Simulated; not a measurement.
# Vibrations at H_i in Cs2S (Pnma)

Which modes are local to H_i in Cs2S (Pnma), and how do they shift with mass?

Main program and level: unnamed code; plane-wave PAW DFT, LDA; finite-displacement force constants among the atoms nearest to a defect, the others at rest.

### Step 1. Starting point

The cell holds 25 atoms: 16 Cs, 8 S and 1 H. Its edges and angles: a = 9.739 Å, b = 9.739 Å, c = 10.108 Å, α = 90.0°, β = 90.0°, γ = 115.6°. It derives from Cs2S (space group Pnma). Nearest the centre at fractional (0.478, 0.772, 0.264): H25 at 1.44 Å, S19 at 1.47 Å, Cs11 at 1.96 Å, Cs2 at 3.39 Å, Cs1 at 3.52 Å, Cs6 at 3.78 Å, Cs16 at 3.79 Å, Cs5 at 3.83 Å. The cell carries charge +1.

The cell's shortest repeat is 9.7 Å.

### Step 2. Vibrational modes, charge +1

Forces under small displacements give the force constants. A mode that lives on the defect needs only the atoms around it, at up to six displacements each.

The 7 atoms nearest to the defect's light atom are displaced in turn, the others stay at rest.

phon.qp1/input.yaml reads:

```yaml
crystal:
  lattice:
    - [8.24282101, 5.18628887, 0.0]
    - [-8.24282101, 5.18628887, 0.0]
    - [0.0, 0.0, 10.1080325]
  atoms:
    - { symbol: Cs, position: [0.08290772579, 0.62577979215, 0.31842408022] }
    - { symbol: Cs, position: [0.63555258382, 0.15650218989, 0.30095875917] }
    - { symbol: Cs, position: [0.37158525608, 0.87320801511, 0.70017270518] }
    - { symbol: Cs, position: [0.90030776249, 0.38113939576, 0.66326393632] }
    - { symbol: Cs, position: [0.3534084427, 0.35665228555, 0.16108689035] }
    - { symbol: Cs, position: [0.89228693677, 0.90690421052, 0.17159624208] }
    - { symbol: Cs, position: [0.12280072695, 0.10348359038, 0.81710313266] }
    - { symbol: Cs, position: [0.64706348822, 0.6354801059, 0.82561433992] }
    - { symbol: Cs, position: [0.04515805415, 0.68922763088, 0.92155790309] }
    - { symbol: Cs, position: [0.56072443278, 0.21912193874, 0.91129036644] }
    - { symbol: Cs, position: [0.45886296053, 0.7948106288, 0.07282862505] }
    - { symbol: Cs, position: [0.95194640501, 0.31289465969, 0.06494206905] }
    - { symbol: Cs, position: [0.31220446686, 0.43172350245, 0.5837561741] }
    - { symbol: Cs, position: [0.7959749992, 0.9688511604, 0.57189392737] }
    - { symbol: Cs, position: [0.21753544004, 0.04146102819, 0.41502175793] }
    - { symbol: Cs, position: [0.68756732668, 0.5686873017, 0.42763719368] }
    - { symbol: S, position: [-0.00853426553, 0.7622986827, 0.60842888371] }
    - { symbol: S, position: [0.52358345665, 0.24176843636, 0.58668416462] }
    - { symbol: S, position: [0.47307756323, 0.77154371672, 0.40883801859] }
    - { symbol: S, position: [1.02038540471, 0.25507027242, 0.37961790666] }
    - { symbol: S, position: [0.2578589031, 0.49792100455, 0.88492499891] }
    - { symbol: S, position: [0.75339304808, 1.00731339662, 0.89172775418] }
    - { symbol: S, position: [0.25803143253, -0.00614218816, 0.08937660829] }
    - { symbol: S, position: [0.7463429101, 0.51347497719, 0.11926030316] }
    - { symbol: H, position: [0.40531300123, 0.63675210278, 0.34309891041] }
  host:
    repeats: [1, 1, 1]
    atoms:
      - { symbol: Cs, position: [0.11027387, 0.63972613, 0.32482536] }
      - { symbol: Cs, position: [0.61027387, 0.13972613, 0.32482536] }
      # ... 22 more atoms of the perfect host
total_charge: 1
basis:
  ecutwfc: 420
  xc_grid: 2
hamiltonian:
  xc: lda
kpoints:
  mp_grid: { grid: [1, 1, 1] }
scf:
  occupations: { method: fermi_dirac, width: 0.01 }
  max_iter: 60
output: {}
checkpoint:
  read: "../qp1.relax_smeared.run"
  write: "../phon.qp1.run"
  compress: false
  write_wavefunctions: false
  write_every: 100000
phonons:
  supercell: [1, 1, 1]
  displaced_sites: [0, 4, 10, 12, 15, 18, 24]
```

Launch:

```sh
$ dft run input.yaml --threads 4 --pin off --max-ram 7536MiB --backend cpu --events-out ev --progress --plain --runs-dir out
```

Numbers of over 12 decimals in the logs are rounded to 6 here.

What it wrote:

```text
[... repeated set-up lines and file paths are left out, and long positions are rounded to six places ...]
Engine: dft, x86_64-unknown-linux-gnu
Pseudopotentials: kind: paw
Pseudopotential: Cs, paw, valence charge 9, recommended cutoff 420 eV (normal), Cs.paw
Pseudopotential: S, paw, valence charge 6, recommended cutoff 420 eV (normal), S.paw
Pseudopotential: H, paw, valence charge 1, recommended cutoff 420 eV (normal), H.paw
Functional definition: SPW92
  exchange = slater_x
  correlation = pw_c
Crystal: 25 atoms, lattice volume = 864.230 Å³
Basis set: ecut = 420 eV, 16951 PW (Γ), exchange–correlation on 144×144×144 points (8 copies of the dense FFT grid, shifted against one another)
Bands: 121, of which v1, the nominal top of the filled ones, is band 96 counted from 1 (95 counted from 0)
Symmetry: 1 space group operations
k-points: 1
Non-local potential: Cs, projectors of the file, l = 0: 3, l = 1: 2, l = 2: 2, l = 3: 2
Non-local potential: S, projectors of the file, l = 0: 2, l = 1: 2, l = 2: 2
Non-local potential: H, projectors of the file, l = 0: 2, l = 1: 1
PAW form: soft (Blöchl's): semilocal exchange-correlation on the pseudo side does not see the compensation charge
PAW frozen core: Cs, regenerated for the run's functional, and the local potential with it (the file was generated under x = pbe(κ = 0.804, μ = 0.219515), c = pbe(β = 0.066725))
PAW frozen core: S, regenerated for the run's functional, and the local potential with it (the file was generated under x = pbe(κ = 0.804, μ = 0.219515), c = pbe(β = 0.066725))
PAW one-centre angular grid: Cs, 194 points (default); XC on 64 Gauss nodes
PAW one-centre angular grid: S, 110 points (default); XC on 64 Gauss nodes
PAW one-centre angular grid: H, 110 points (default); XC on 64 Gauss nodes
Initial density: read from a saved state, or passed on in memory by an earlier SCF of this step, an earlier step, the calling program or the single point that the run made first
Initial wavefunctions: those read from a saved state, or passed on in memory by an earlier step or the calling program
Functional: x = slater, c = lda
iter 1 solved again at ethr=5.37e-12 eV; its pass at ethr=3.10e-3 eV (dr2=1.03e-8 eV) is discarded
SCF iter   1: F=—  HF=-95082.676397 eV  |F-HF|=—  |Δ(HF+E_count)|=         —  Δρ=8.05e-7  dr2=1.03e-8  ethr=5.37e-12  ⟨swp⟩=2.0  Hψ=341  notcnv=0
preconditioner: auto → Resta (q_TF=auto, 2.123 Å⁻¹)  ε∞=3.6  [insulator: Δε(μ)=2.083 eV  Ē_g=9.855 eV  σ=0.010 eV  W_gap=1.00  n_scr=144 (ndim 8)  ℏωp=16.0 eV  f_vac=0.001  D(μ)=0.00/eV (n_scr^D=0)  ε∞_Penn≈3.6]
SCF iter   2: F=—  HF=-95082.676397 eV  |F-HF|=—  |Δ(HF+E_count)|=  6.84e-10  Δρ=5.22e-7  dr2=4.58e-9  ethr=5.36e-12  ⟨swp⟩=1.0  Hψ=121  notcnv=0
SCF iter   3: F=-95082.676397 eV  HF=-95082.676397 eV  |F-HF|=2.91e-11  |Δ(HF+E_count)|=  6.11e-10  Δρ=5.76e-8  dr2=4.08e-11  ethr=1.00e-12  ⟨swp⟩=3.0  Hψ=552  notcnv=0
SCF 1 converged in 3 iterations: F = -95082.676397 eV  dr2 = 4.08e-11
[...]
SCF 2 converged in 7 iterations: F = -95082.676390 eV  dr2 = 1.64e-12
[...]
SCF 3 converged in 4 iterations: F = -95082.676394 eV  dr2 = 1.17e-12
[...]
SCF 4 converged in 7 iterations: F = -95082.676395 eV  dr2 = 1.24e-12
[...]
SCF 5 converged in 4 iterations: F = -95082.676390 eV  dr2 = 9.76e-13
[...]
SCF 6 converged in 7 iterations: F = -95082.676393 eV  dr2 = 8.01e-13
[...]
SCF 7 converged in 4 iterations: F = -95082.676393 eV  dr2 = 1.03e-12
[...]
SCF 8 converged in 7 iterations: F = -95082.676389 eV  dr2 = 1.72e-12
[...]
SCF 9 converged in 4 iterations: F = -95082.676391 eV  dr2 = 1.07e-12
[...]
SCF 10 converged in 7 iterations: F = -95082.676390 eV  dr2 = 1.37e-12
[...]
SCF 11 converged in 4 iterations: F = -95082.676389 eV  dr2 = 1.12e-12
[...]
SCF 12 converged in 7 iterations: F = -95082.676387 eV  dr2 = 1.66e-12
[...]
SCF 13 converged in 4 iterations: F = -95082.676389 eV  dr2 = 1.31e-12
[...]
SCF 14 converged in 7 iterations: F = -95082.676390 eV  dr2 = 1.71e-12
[...]
SCF 39 converged in 4 iterations: F = -95082.676391 eV  dr2 = 5.92e-13
[...]
SCF 40 converged in 7 iterations: F = -95082.676390 eV  dr2 = 1.79e-12
[...]
SCF 41 converged in 4 iterations: F = -95082.676388 eV  dr2 = 1.10e-12
[...]
SCF 42 converged in 7 iterations: F = -95082.676391 eV  dr2 = 2.60e-12
[...]
SCF 43 converged in 4 iterations: F = -95082.676388 eV  dr2 = 3.96e-13
SCF converged after 3 iterations
Free energy (F): -95082.676397 eV
Harris-Foulkes:  -95082.676397 eV  (|F-HF|=2.91e-11)
Internal energy: -95082.676397 eV  (E = F + TS)
E sigma→0 (E₀):  -95082.676397 eV
Fermi energy:    6.851324 eV
--- Per-component energies (eV) ---
  E_band       = -544.422038
  E_kinetic    = 3170.401614
  E_local      = -4031.278711  (includes V_loc(G=0)·N_el)
  E_nonlocal   = 757.753086
  E_hartree    = 1365.840430
  E_xc         = -3557.760638
  E_vxc        = -2757.925794  (∫ρ·V_xc dr)
  E_paw        = -82997.234870  (= ΣΔE_a)
  E_vpaw       = -415.051973  (= ΣTr[D̂ρ^β])
  E_aug_tail   = -0.001159  (compensation charges beyond the density's cutoff)
  E_ewald      = -9795.950630
  E_core_change = 5.554480  (= ΣΔE_core)
  E_smearing   = -0.000000  (= −TS)
  E_closure    = -0.000000  (closes the sum)
  E_deformation_potential = 13.694356  (in the stress; not in F)
  Σ components = -95082.676397   (vs F -95082.676397, Δ=0.00e0)
--- Forces (eV/Å), atoms counted from 1 ---
  atom   1  Cs    -0.00093028     0.00114130     0.00003908
  atom   2  Cs    -0.00053542    -0.00081836     0.00043339
  [... 2 atoms left out ...]
  atom   5  Cs    -0.00059322     0.00048321     0.00057922
  atom   6  Cs    -0.00016021    -0.00054679    -0.00014635
  [... 4 atoms left out ...]
  atom  11  Cs     0.00065489    -0.00042323    -0.00049781
  [... 2 atoms left out ...]
  atom  14  Cs     0.00036979    -0.00023917    -0.00041955
  [... 1 atom left out ...]
  atom  16  Cs    -0.00050249     0.00045937     0.00060522
  [... 2 atoms left out ...]
  atom  19  S      0.00655843    -0.00866653    -0.00494481
  [... 3 atoms left out ...]
  atom  23  S      0.00070881    -0.00062648    -0.00049753
  [... 1 atom left out ...]
  atom  25  H     -0.00517430     0.00830572     0.00548414
  max |Σ_I F_I| component: 4.48e-7 eV/Å
--- Band table (eV) ---
  k-point 0: bands = ["-15.7466", "-15.6579", "-15.6178", "-15.6019", [... 113 left out ...] "10.1889", "10.2424", "10.3917", "10.4252"]
--- Phonons: 42 displaced members + reference (amplitude 0.0025 Å, Σ member SCF iterations 232) ---
  symmetry images taken by strict's conditions (phonons.symmetry_images: auto; settled by no image being taken that strict refuses)
  force constants formed among 7 of 25 sites (Cs 0, Cs 4, Cs 10, Cs 12, Cs 15, S 18, H 24); the other 18 at rest. The modes move the named sites alone.
  the frequencies, the zero-point energy and the sums are of the block with the acoustic sum rule laid on its rows. Row sums over every site: 9.3e-5 eV/Å² at the most
  transpose residual: 1.3e-4 eV/Å²
  largest component of a force at the reference: 8.7e-3 eV/Å on a named site, 1.7e-3 eV/Å on a site at rest
  frequencies among the named sites at Γ of the cell (cm⁻¹): 41.46 46.98 53.17 54.16 56.21 57.61 60.12 62.40 65.74 66.89 70.66 72.05 74.68 76.78 86.65 116.71 131.81 146.86 279.51 401.34 2535.17
  unstable modes among the named sites: 0
  frequencies as built, with no sum rule (cm⁻¹): 41.46 46.98 53.17 54.16 56.21 57.61 60.12 62.40 65.74 66.89 70.66 72.05 74.68 76.78 86.65 116.71 131.80 146.86 279.50 401.34 2535.16
  zero-point energy: 0.282496 eV/cell   skipped modes (ω ≤ 0): 0
  not written: the harmonic force-constant file, the file of eigenvectors (these modes' are written with the force constants), the density of states and the dispersion, which are of every site
```

The job ended after 52 s (4 threads of Intel Xeon Platinum 8488C (Sapphire Rapids), shared host; peak memory 0.82 GiB; 3 min of CPU time).

Frequencies (cm⁻¹): 41, 47, 53, 54, 56, 58, 60, 62, 66, 67, 71, 72, 75, 77, 87, 117, 132, 147, 280, 401, 2535.

The highest modes, neighbours within 0.3 cm⁻¹ together, with the atoms that hold the largest share of the mass-weighted motion:

```csv
mode (cm⁻¹),modes,mostly on,share
2535,1,H25,0.97
401,1,H25,1.00
280,1,H25,0.99
147,1,S19,0.94
132,1,S19,0.89
117,1,S19,0.90
87,1,3 Cs atoms,0.95
77,1,4 Cs atoms,0.99
75,1,4 Cs atoms,0.99
72,1,5 Cs atoms,0.98
71,1,4 Cs atoms,0.97
67,1,5 Cs atoms,0.99
```

Displacements in the mode at 2535 cm⁻¹, the longest set to 1:

```
atom      x      y      z
 H25   0.41  -0.77  -0.49
 S19  -0.01   0.02   0.02
```

The same force constants with one atom's mass changed (harmonic; one of equivalent atoms and modes; a selection: the three modes with most weight on each atom were tried, and rows pass where the shift fits the atom's share). 0.113 u is the muon, whose zero-point motion makes the harmonic value poor.

```csv
atom,mass (u),new mass (u),mode (cm⁻¹),with the new mass (cm⁻¹),old over new
H25,1.008,0.113,2535,7457,0.340
H25,1.008,0.113,401,1194,0.336
H25,1.008,0.113,280,829,0.337
H25,1.008,2.014,2535,1820,1.393
H25,1.008,2.014,401,285,1.410
H25,1.008,2.014,280,199,1.405
H25,1.008,3.016,2535,1509,1.680
H25,1.008,3.016,401,233,1.722
H25,1.008,3.016,280,164,1.707
S19,32.060,33.968,147,143,1.028
S19,32.060,33.968,132,128,1.026
S19,32.060,33.968,117,114,1.026
```

### Step 3. What came out

```json
{
  "atoms displaced": "7",
  "highest modes": "2535, 401, 280, 147 cm⁻¹",
  "highest mode lies on": "H25, share 0.97"
}
```

In words: The highest mode among the displaced atoms lies at 2535 cm⁻¹, with a share of 0.97 on H25. More than 3 % above the host's highest zone-centre mode (216 cm⁻¹, from a linear-response run of the host's unit cell, which may be at another functional or a lower cutoff, so it is good to some per cent) lie 2535 cm⁻¹ (H25), 401 cm⁻¹ (H25), 280 cm⁻¹ (H25). A mode above the host's spectrum can't spread into the crystal, and holding atoms can only lower the highest mode, so that one is local unless the host has higher modes off the zone centre. In the relaxed cell the nearest neighbours of H25 are S19 at 1.36 Å, Cs13 at 3.03 Å and Cs11 at 3.07 Å. Deuterium moves the 2535 cm⁻¹ mode to 1820 cm⁻¹, a ratio of 1.393 against √2 = 1.414 for a hydrogen on a fixed wall. These values are harmonic: anharmonicity lowers a free stretch of hydrogen by some per cent, and for hydrogen in a short hydrogen bond or a bridge it is much larger. Limits: harmonic modes at zero temperature, the far atoms held, one cell of 25 atoms sampled at the zone centre, and LDA's own bond lengths, which move frequencies by a few per cent.

[Logs are printed without paths, hosts, clocks, repeated set-up lines and the standing remarks that a program may print on its own settings, such as how far it seeks lower states.]

[Hosts, paths, dates, database ids (printed as entryN), source tags and the programs' standing remarks are cut or masked in the printed files.]

[For some hosts the program warned that the k-mesh of the response run may be too coarse for force constants and the static dielectric constant; such warnings are not shown here.]
